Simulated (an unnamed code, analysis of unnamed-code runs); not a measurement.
## SiO2 (P3_221): Cl_O, q = +1

Aim: the structure, spin and electronic states of Cl_O in SiO2 (P3_221) with charge +1. The model is a cell of 72 host atoms with 1 O taken out and 1 Cl put in.

Main program and level: unnamed code; plane-wave PAW DFT, PBE; relaxation and single points of a defect supercell at fixed charge in a uniform background.

## (1) Starting point

The cell holds 72 atoms: 24 Si, 47 O and 1 Cl. Its edges and angles: a = 10.042 Å, b = 10.042 Å, c = 11.019 Å, α = 90.0°, β = 90.0°, γ = 120.0°. It derives from SiO2 (space group P3_221). Nearest the centre at fractional (0.293, 0.421, 0.436): Cl5 at 0.00 Å, Si11 at 1.63 Å, Si21 at 1.63 Å, O17 at 2.63 Å, O27 at 2.65 Å, O25 at 2.65 Å, O7 at 2.65 Å, O4 at 2.68 Å. The cell carries charge +1.

Structure file:

```xyz
72
Lattice="10.0416 0.0000 0.0000 -5.0208 8.6963 0.0000 0.0000 0.0000 11.0185" Properties=species:S:1:pos:R:3 pbc="T T T"
Si   -1.1961    2.0718    1.8364
Si    1.3143    2.2764    0.0000
Si    2.3923    0.0000    3.6728
O    -1.0719    3.2356    2.9687
Cl    0.8277    3.6586    4.8051
O     0.2442    1.8021    1.1323
O     1.4385    1.1125    4.3770
O     2.7546    2.5461    0.7042
O     3.3381    0.6895    2.5406
Si   -1.1961    2.0718    7.3457
Si    1.3143    2.2764    5.5093
Si    2.3923    0.0000    9.1821
O    -1.0719    3.2356    8.4779
O     0.8277    3.6586   10.3144
O     0.2442    1.8021    6.6415
O     1.4385    1.1125    9.8863
O     2.7546    2.5461    6.2134
O     3.3381    0.6895    8.0499
Si   -3.7066    6.4199    1.8364
Si   -1.1961    6.6245    0.0000
Si   -0.1181    4.3482    3.6728
O    -3.5823    7.5838    2.9687
O    -1.6827    8.0068    4.8051
O    -2.2662    6.1502    1.1323
O    -1.0719    5.4607    4.3770
O     0.2442    6.8943    0.7042
O     0.8277    5.0377    2.5406
Si   -3.7066    6.4199    7.3457
Si   -1.1961    6.6245    5.5093
Si   -0.1181    4.3482    9.1821
O    -3.5823    7.5838    8.4779
O    -1.6827    8.0068   10.3144
O    -2.2662    6.1502    6.6415
O    -1.0719    5.4607    9.8863
O     0.2442    6.8943    6.2134
O     0.8277    5.0377    8.0499
Si    3.8247    2.0718    1.8364
Si    6.3351    2.2764    0.0000
Si    7.4131    0.0000    3.6728
O     3.9489    3.2356    2.9687
O     5.8485    3.6586    4.8051
O     5.2650    1.8021    1.1323
O     6.4593    1.1125    4.3770
O     7.7754    2.5461    0.7042
O     8.3589    0.6895    2.5406
Si    3.8247    2.0718    7.3457
Si    6.3351    2.2764    5.5093
Si    7.4131    0.0000    9.1821
O     3.9489    3.2356    8.4779
O     5.8485    3.6586   10.3144
O     5.2650    1.8021    6.6415
O     6.4593    1.1125    9.8863
O     7.7754    2.5461    6.2134
O     8.3589    0.6895    8.0499
Si    1.3143    6.4199    1.8364
Si    3.8247    6.6245    0.0000
Si    4.9027    4.3482    3.6728
O     1.4385    7.5838    2.9687
O     3.3381    8.0068    4.8051
O     2.7546    6.1502    1.1323
O     3.9489    5.4607    4.3770
O     5.2650    6.8943    0.7042
O     5.8485    5.0377    2.5406
Si    1.3143    6.4199    7.3457
Si    3.8247    6.6245    5.5093
Si    4.9027    4.3482    9.1821
O     1.4385    7.5838    8.4779
O     3.3381    8.0068   10.3144
O     2.7546    6.1502    6.6415
O     3.9489    5.4607    9.8863
O     5.2650    6.8943    6.2134
O     5.8485    5.0377    8.0499
```

The host's dielectric constants go in as inputs: (2.49, 2.49, 2.52) for the electrons alone, (4.63, 4.63, 4.85) with the ions, from a response run on this crystal (DFPT, PBEsol) at that run's own cell.

The cell's shortest repeat is 10.0 Å.

## (2) Geometry, PBE

Each atom starts 0.05 Å or so off its site in a random direction. Forces are taken at the zone centre alone. The cell holds 1 electron fewer than the neutral one, with a uniform background that keeps it neutral on the whole.

Input file qp1.relax_smeared/input.yaml:

```yaml
crystal:
  lattice:
    - [5.02081909, 0.0, 0.0]
    - [-2.51040954, 4.34815688, 0.0]
    - [0.0, 0.0, 5.50927426]
  atoms:
    - { symbol: Si, position: [0.0, 0.47647467, 0.33333333] }
    - { symbol: Si, position: [0.52352533, 0.52352533, 0.0] }
    - { symbol: Si, position: [0.47647467, 0.0, 0.66666667] }
    - { symbol: O, position: [0.15858011, 0.74413721, 0.53885049] }
    - { symbol: O, position: [0.5855571, 0.84141989, 0.87218382] }
    - { symbol: O, position: [0.25586279, 0.4144429, 0.20551716] }
    - { symbol: O, position: [0.4144429, 0.25586279, 0.79448284] }
    - { symbol: O, position: [0.84141989, 0.5855571, 0.12781618] }
    - { symbol: O, position: [0.74413721, 0.15858011, 0.46114951] }
  supercell: [2, 2, 2]
  defects: [{ substitution: { at: 4, symbol: Cl } }]
total_charge: 1
basis:
  ecutwfc: 420
  xc_grid: 2
hamiltonian:
  xc: pbe
  pseudopotentials: { kind: paw, paw: { folder: soft_1 } }
kpoints:
  mp_grid: { grid: [1, 1, 1] }
scf:
  occupations: { method: fermi_dirac, width: 0.01 }
  max_iter: 60
output:
  forces: true
  charged_corrections: { epsilon: [2.49, 2.49, 2.52], static_epsilon: [4.63, 4.63, 4.85] }
relax:
  f_tol: 0.01
  max_steps: 80
  random_displacement: { amplitude: 0.05, seed: 6291 }
checkpoint:
  write: "../qp1.relax_smeared.run"
  compress: false
  write_wavefunctions: true
  write_every: 100000
```

Command:

```
> dft run input.yaml --threads 4 --pin off --max-ram 7536MiB --backend cpu --events-out ev --progress --plain --runs-dir out
```

Numbers of over 12 decimals in the logs are rounded to 6 here.

The program printed:

```text
[... repeated set-up lines and file paths are left out, and long positions are rounded to six places ...]
Engine: dft, aarch64-unknown-linux-gnu
Pseudopotentials: kind: paw
Pseudopotential: Si, paw, valence charge 4, recommended cutoff 420 eV (normal), soft_1/Si.paw
Pseudopotential: O, paw, valence charge 6, recommended cutoff 420 eV (normal), soft_1/O.paw
Pseudopotential: Cl, paw, valence charge 7, recommended cutoff 420 eV (normal), soft_1/Cl.paw
Functional definition: PBE
  parameter kappa = 0.804
  parameter beta = 0.066725
  exchange = pbe_x(kappa = kappa, mu = beta*pi^2/3)
  correlation = pbe_c(beta = beta)
Crystal: 72 atoms, lattice volume = 962.197 Å³
Basis set: ecut = 420 eV, 18793 PW (Γ), exchange–correlation on 144×144×150 points (8 copies of the dense FFT grid, shifted against one another)
Bands: 264, of which v1, the nominal top of the filled ones, is band 192 counted from 1 (191 counted from 0)
Symmetry: 1 space group operations
k-points: 1
Non-local potential: Si, projectors of the file, l = 0: 2, l = 1: 2, l = 2: 1
Non-local potential: O, projectors of the file, l = 0: 2, l = 1: 2, l = 2: 1
Non-local potential: Cl, projectors of the file, l = 0: 2, l = 1: 2, l = 2: 1
PAW form: soft (Blöchl's): semilocal exchange-correlation on the pseudo side does not see the compensation charge
PAW one-centre angular grid: Si, 110 points (default); XC on 64 Gauss nodes
PAW one-centre angular grid: O, 110 points (default); XC on 64 Gauss nodes
PAW one-centre angular grid: Cl, 110 points (default); XC on 64 Gauss nodes
Initial density: superposition of atomic densities (chi_scale 0.1, normalization cell, long waves kept (reshape's long-wave potential 0.11 eV rms))
Initial wavefunctions: pseudopotential atomic-orbital guess
Functional: x = pbe(κ = 0.804, μ = 0.219515), c = pbe(β = 0.066725)
SCF iter   1: F=—  HF=-43127.077626 eV  |F-HF|=—  |Δ(HF+E_count)|=         —  Δρ=1.33e-1  dr2=1.57e2  ethr=3.10e-3  ⟨swp⟩=8.0  Hψ=1293  notcnv=0  defer=23
preconditioner: auto → Resta (q_TF=auto, 2.341 Å⁻¹)  ε∞=2.7  [insulator: Δε(μ)=6.990 eV  Ē_g=17.769 eV  σ=0.010 eV  W_gap=1.00  n_scr=212 (ndim 8)  ℏωp=23.5 eV  f_vac=0.012  D(μ)=0.00/eV (n_scr^D=0)  ε∞_Penn≈2.7]
SCF iter   2: F=—  HF=-43083.344066 eV  |F-HF|=—  |Δ(HF+E_count)|=    4.37e1  Δρ=4.45e-2  dr2=8.38e0  ethr=3.10e-3  ⟨swp⟩=4.0  Hψ=638  notcnv=0  defer=68
SCF iter   3: F=—  HF=-43082.572844 eV  |F-HF|=—  |Δ(HF+E_count)|=   7.71e-1  Δρ=2.20e-2  dr2=2.72e0  ethr=2.18e-3  ⟨swp⟩=2.0  Hψ=308  notcnv=0  defer=68
SCF iter   4: F=—  HF=-43082.599968 eV  |F-HF|=—  |Δ(HF+E_count)|=   2.71e-2  Δρ=3.47e-3  dr2=9.29e-2  ethr=7.07e-4  ⟨swp⟩=3.0  Hψ=348  notcnv=0  defer=68
SCF iter   5: F=—  HF=-43082.610728 eV  |F-HF|=—  |Δ(HF+E_count)|=   1.08e-2  Δρ=1.52e-3  dr2=1.66e-2  ethr=2.42e-5  ⟨swp⟩=3.0  Hψ=504  notcnv=0  defer=68
SCF iter   6: F=—  HF=-43082.622323 eV  |F-HF|=—  |Δ(HF+E_count)|=   1.16e-2  Δρ=4.23e-4  dr2=1.70e-3  ethr=4.33e-6  ⟨swp⟩=3.0  Hψ=396  notcnv=0  defer=68
SCF iter   7: F=—  HF=-43082.623592 eV  |F-HF|=—  |Δ(HF+E_count)|=   1.27e-3  Δρ=1.71e-4  dr2=2.47e-4  ethr=4.43e-7  ⟨swp⟩=3.0  Hψ=393  notcnv=0  defer=68
SCF iter   8: F=—  HF=-43082.623756 eV  |F-HF|=—  |Δ(HF+E_count)|=   1.64e-4  Δρ=8.26e-5  dr2=5.06e-5  ethr=6.42e-8  ⟨swp⟩=2.0  Hψ=392  notcnv=0  defer=68
SCF iter   9: F=-43082.623780 eV  HF=-43082.623778 eV  |F-HF|=1.95e-6  |Δ(HF+E_count)|=   2.15e-5  Δρ=1.48e-5  dr2=1.73e-6  ethr=6.51e-10  ⟨swp⟩=5.0  Hψ=1107  notcnv=0
SCF 1 converged in 9 iterations: F = -43082.623780 eV  dr2 = 1.73e-6
  greatest PAW one-centre occupation: 0.931 electrons in one spin orbital (limit 2), on the Cl atom at site 4 (counted from 0), in its partial waves of l = 0
relax step   1: F+E_penalty+E_count = -43082.62377952 eV  Δ(F+E_penalty+E_count) = +0.000e0 eV  max|allowed force component| = 1.857e1 eV/Å  Δτ_max = 0.0000 Å  (9 SCF iters, dr2 threshold 2.50e-6 eV, accepted)
[... the SCF cycles and remarks between the steps are left out from here to the last step ...]
relax step   2: F+E_penalty+E_count = -43090.24410263 eV  Δ(F+E_penalty+E_count) = -7.620e0 eV  max|allowed force component| = 6.646e0 eV/Å  Δτ_max = 0.1980 Å  (6 SCF iters, dr2 threshold 1.00e-4 eV, accepted)
relax step   3: F+E_penalty+E_count = -43092.90039564 eV  Δ(F+E_penalty+E_count) = -2.656e0 eV  max|allowed force component| = 1.704e0 eV/Å  Δτ_max = 0.1949 Å  (6 SCF iters, dr2 threshold 1.00e-4 eV, accepted)
relax step   4: F+E_penalty+E_count = -43093.46991000 eV  Δ(F+E_penalty+E_count) = -5.695e-1 eV  max|allowed force component| = 5.158e-1 eV/Å  Δτ_max = 0.2000 Å  (6 SCF iters, dr2 threshold 1.00e-4 eV, accepted)
relax step   5: F+E_penalty+E_count = -43093.55221045 eV  Δ(F+E_penalty+E_count) = -8.230e-2 eV  max|allowed force component| = 1.862e-1 eV/Å  Δτ_max = 0.2000 Å  (7 SCF iters, dr2 threshold 1.75e-5 eV, accepted)
relax step   6: F+E_penalty+E_count = -43093.58191857 eV  Δ(F+E_penalty+E_count) = -2.971e-2 eV  max|allowed force component| = 7.898e-2 eV/Å  Δτ_max = 0.0697 Å  (7 SCF iters, dr2 threshold 3.18e-6 eV, accepted)
relax step   7: F+E_penalty+E_count = -43093.58478944 eV  Δ(F+E_penalty+E_count) = -2.871e-3 eV  max|allowed force component| = 2.377e-2 eV/Å  Δτ_max = 0.0361 Å  (6 SCF iters, dr2 threshold 8.13e-7 eV, accepted)
relax step   8: F+E_penalty+E_count = -43093.58539513 eV  Δ(F+E_penalty+E_count) = -6.057e-4 eV  max|allowed force component| = 2.378e-2 eV/Å  Δτ_max = 0.0202 Å  (7 SCF iters, accepted)
SCF iter   1: F=—  HF=-43093.586669 eV  |F-HF|=—  |Δ(HF+E_count)|=         —  Δρ=4.78e-4  dr2=1.54e-3  ethr=3.97e-6  ⟨swp⟩=6.0  Hψ=744  notcnv=0  defer=64
SCF iter   2: F=—  HF=-43093.586266 eV  |F-HF|=—  |Δ(HF+E_count)|=   4.03e-4  Δρ=2.53e-4  dr2=4.39e-4  ethr=4.02e-7  ⟨swp⟩=2.0  Hψ=458  notcnv=0  defer=64
SCF iter   3: F=—  HF=-43093.586154 eV  |F-HF|=—  |Δ(HF+E_count)|=   1.13e-4  Δρ=7.67e-5  dr2=3.60e-5  ethr=1.14e-7  ⟨swp⟩=2.0  Hψ=380  notcnv=0  defer=64
SCF iter   4: F=—  HF=-43093.585538 eV  |F-HF|=—  |Δ(HF+E_count)|=   6.15e-4  Δρ=2.23e-5  dr2=2.33e-6  ethr=9.36e-9  ⟨swp⟩=2.0  Hψ=389  notcnv=0  defer=64
SCF iter   5: F=—  HF=-43093.585539 eV  |F-HF|=—  |Δ(HF+E_count)|=   8.63e-7  Δρ=5.18e-6  dr2=2.55e-7  ethr=6.08e-10  ⟨swp⟩=2.0  Hψ=333  notcnv=0  defer=64
SCF iter   6: F=-43093.585539 eV  HF=-43093.585539 eV  |F-HF|=8.41e-9  |Δ(HF+E_count)|=   5.88e-8  Δρ=2.26e-6  dr2=4.01e-8  ethr=2.60e-11  ⟨swp⟩=5.0  Hψ=883  notcnv=0
SCF 9 converged in 6 iterations: F = -43093.585539 eV  dr2 = 4.01e-8
relax step   9: F+E_penalty+E_count = -43093.58553928 eV  Δ(F+E_penalty+E_count) = -1.442e-4 eV  max|allowed force component| = 9.069e-3 eV/Å  Δτ_max = 0.0080 Å  (6 SCF iters, accepted)
NSCF: frozen V_eff on 1 k-points
the band table was solved once a step of the walk had ended and its energy, with any forces and stress, was formed, with the checks that follow a solve (1232 applications of the Hamiltonian). They found nothing against the state; [...]
SCF converged after 6 iterations
Free energy (F): -43093.585539 eV
Harris-Foulkes:  -43093.585539 eV  (|F-HF|=8.41e-9)
Internal energy: -43093.585539 eV  (E = F + TS)
E sigma→0 (E₀):  -43093.585539 eV
Fermi energy:    4.891715 eV
--- Per-component energies (eV) ---
  E_band       = -1786.069466
  E_kinetic    = 9276.758783
  E_local      = -23867.908430  (includes V_loc(G=0)·N_el)
  E_nonlocal   = 3009.440370
  E_hartree    = 8759.349810
  E_xc         = -4843.067028
  E_vxc        = -5578.415833  (∫ρ·V_xc dr)
  E_paw        = -20637.167107  (= ΣΔE_a)
  E_vpaw       = -2144.679500  (= ΣTr[D̂ρ^β])
  E_aug_tail   = 0.039281  (compensation charges beyond the density's cutoff)
  E_ewald      = -14791.031218
  E_smearing   = -0.000000  (= −TS)
  E_closure    = 0.000000  (closes the sum)
  E_deformation_potential = 11.318490  (in the stress; not in F)
  Σ components = -43093.585539   (vs F -43093.585539, Δ=0.00e0)
--- Forces (eV/Å), atoms counted from 1 ---
  atom   1  Si     0.00148383     0.00386008     0.00627903
  atom   2  Si    -0.00029737    -0.00425037    -0.00341877
  [... 1 atom left out ...]
  atom   4  O     -0.00147638    -0.00357067    -0.00317958
  atom   5  Cl     0.00399120     0.00352679     0.00243019
  [... 1 atom left out ...]
  atom   7  O      0.00501522    -0.00110039    -0.00087709
  [... 3 atoms left out ...]
  atom  11  Si     0.00155297    -0.00042307    -0.00119480
  [... 3 atoms left out ...]
  atom  15  O     -0.00906939     0.00045054     0.00446001
  [... 1 atom left out ...]
  atom  17  O      0.00465100    -0.00142375    -0.00292625
  [... 3 atoms left out ...]
  atom  21  Si    -0.00096019    -0.00081853    -0.00058000
  [... 3 atoms left out ...]
  atom  25  O      0.00000740     0.00004975    -0.00206977
  [... 1 atom left out ...]
  atom  27  O     -0.00059461    -0.00090325     0.00066723
  [... 8 atoms left out ...]
  atom  36  O     -0.00101926    -0.00137715     0.00242982
  [... 36 atoms left out ...]
  max |Σ_I F_I| component: 1.96e-5 eV/Å
--- Charged-cell corrections in eV (Makov–Payne, q = +1.000 e, ε = [4.630, 4.630, 4.850]) ---
  F (periodic)     = -43093.585539  (uncorrected; the corrections below are reported, never added to it)
  E_corr1          = +0.440601  (monopole, q²α_M/2ε̄L, of the cell on which ε is isotropic)
  F Makov-Payne    = -43093.144938  (F + E_corr1; no measured alignment; for a localised charge, not one spread in a band: unchecked)
  no potential alignment in this run, which stands beside a crystal: run the host's input off dft write-host-input, and read the two finished runs by dft place-levels (neither reads a slab, a wire or a sheet, whose cell leaves a vacuum)
--- Band table (eV) ---
  k-point 0: bands = ["-17.1859", "-16.9684", "-16.7630", "-16.7004", [... 256 left out ...] "13.6079", "13.6366", "13.6670", "13.6955"]
--- Relaxed structure (9 steps of the walk, 9 accepted, 0 SCFs on fresh bases) ---
  F+E_penalty+E_count = -43093.58553928 eV   max|allowed force component| = 9.069e-3 eV/Å
  atoms:
    - { symbol: Si, position: [-0.002439, 0.233678, 0.164045] }
    - { symbol: Si, position: [0.265340, 0.269977, -0.001444] }
    [... 1 atom left out ...]
    - { symbol: O, position: [0.074832, 0.364388, 0.273523] }
    - { symbol: Cl, position: [0.353971, 0.459733, 0.443041] }
    [... 1 atom left out ...]
    - { symbol: O, position: [0.195280, 0.119182, 0.395684] }
    [... 3 atoms left out ...]
    - { symbol: Si, position: [0.255638, 0.227742, 0.512734] }
    [... 3 atoms left out ...]
    - { symbol: O, position: [0.127266, 0.203528, 0.608410] }
    [... 1 atom left out ...]
    - { symbol: O, position: [0.413708, 0.254875, 0.568382] }
    [... 3 atoms left out ...]
    - { symbol: Si, position: [0.225764, 0.518414, 0.313021] }
    [... 3 atoms left out ...]
    - { symbol: O, position: [0.196845, 0.633116, 0.394243] }
    [... 1 atom left out ...]
    - { symbol: O, position: [0.357243, 0.589533, 0.212005] }
    [... 8 atoms left out ...]
    - { symbol: O, position: [0.373697, 0.582140, 0.729402] }
    [... 36 atoms left out ...]
```

Elapsed: 50 s, on 4 threads of Arm Neoverse V2, shared host; peak memory 1.1 GiB; 3.2 min of CPU time.

Step by step:

```
step  energy less that of the first step (eV)  largest force component (eV/Å)
   1                                   0.0000                         18.5736
   2                                  -7.6203                          6.6460
   3                                 -10.2766                          1.7042
   4                                 -10.8461                          0.5158
   5                                 -10.9284                          0.1862
   6                                 -10.9581                          0.0790
   7                                 -10.9610                          0.0238
   8                                 -10.9616                          0.0238
   9                                 -10.9618                          0.0091
```

The atoms that moved most (Å, from the sites as typed, ahead of the random displacement, the mean shift of all atoms taken out):

| atom | dx | dy | dz | length |
| --- | --- | --- | --- | --- |
| Cl5 | 0.415 | 0.334 | 0.077 | 0.538 |
| O17 | 0.116 | -0.335 | 0.049 | 0.358 |
| Si21 | -0.222 | 0.155 | -0.224 | 0.351 |
| Si11 | 0.105 | -0.301 | 0.141 | 0.349 |
| O27 | -0.204 | 0.084 | -0.204 | 0.301 |
| O32 | -0.219 | -0.001 | 0.162 | 0.273 |
| O18 | 0.180 | -0.086 | 0.182 | 0.269 |
| Si46 | 0.158 | -0.135 | 0.097 | 0.229 |

The largest force component ends at 0.0091 eV/Å, within the tolerance of 0.01 eV/Å. The energy fell by 10.96 eV, counted from the randomly displaced start.

Neighbours of Cl5 at the end:

| atom | distance (Å) |
| --- | --- |
| Si11 | 2.166 |
| Si21 | 2.194 |
| O17 | 2.781 |
| O27 | 2.853 |
| O25 | 2.925 |
| O7 | 3.009 |
| O15 | 3.044 |
| O4 | 3.095 |
| O61 | 3.131 |

(Continued in part 2 of 2.)

[Logs are printed without paths, hosts, clocks, repeated set-up lines and the standing remarks that a program may print on its own settings, such as how far it seeks lower states.]

[Hosts, paths, dates, database ids (printed as entryN), source tags and the programs' standing remarks are cut or masked in the printed files.]

[A defect's name tells the site on which it was built; relaxed atoms can leave that site.]

[For some hosts the program warned that the k-mesh of the response run may be too coarse for force constants and the static dielectric constant; such warnings are not shown here.]
